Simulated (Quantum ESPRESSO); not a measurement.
Entries from a set of simulations; values are calculated unless marked as measured.

```xyz
2
Lattice="0.000 2.014 2.014 2.014 0.000 2.014 2.014 2.014 0.000" Properties=species:S:1:pos:R:3 pbc="T T T" subject="How LiF (Griceite) absorbs and reflects light" method="DFT, PBE, plane waves with norm-conserving potentials (PseudoDojo), scalar-relativistic, independent-particle optical response without local fields and without the non-local commutator (and 2 further levels or steps)" program="Quantum ESPRESSO 7.5" settings_of_one_run="response mesh 15×15×15, line width 0.4 eV, cutoff 90 Ry" cost="4 runs, 5.5 min in all on 4 MPI ranks of Arm Neoverse N1, shared host (the runs of this entry)" notes="Excitons and phonon-assisted transitions are missing, and so are local fields; PBE gaps are as a rule too small, which pulls the onset down and ε∞ up. epsilon.x leaves out the commutator of the non-local potential, so its intensities are off, as a rule too high." electronic_dielectric_constant_eps_infinity_mean_over_x_y_and_z_by_symmetry_where_fewer_were_run_independent_particles="2.42" main_peak_of_im_epsilon_first_axis="11.3 eV"
F     2.014    2.014    2.014
Li    0.000    0.000    0.000
```

[Machine, clock, banner and «Message from routine» lines are left out of the logs.]

[Logs are printed without paths, hosts, clocks, repeated set-up lines and the standing remarks that a program may print on its own settings, such as how far it seeks lower states.]

[Hosts, paths, dates, database ids (printed as entryN), source tags and the programs' standing remarks are cut or masked in the printed files.]
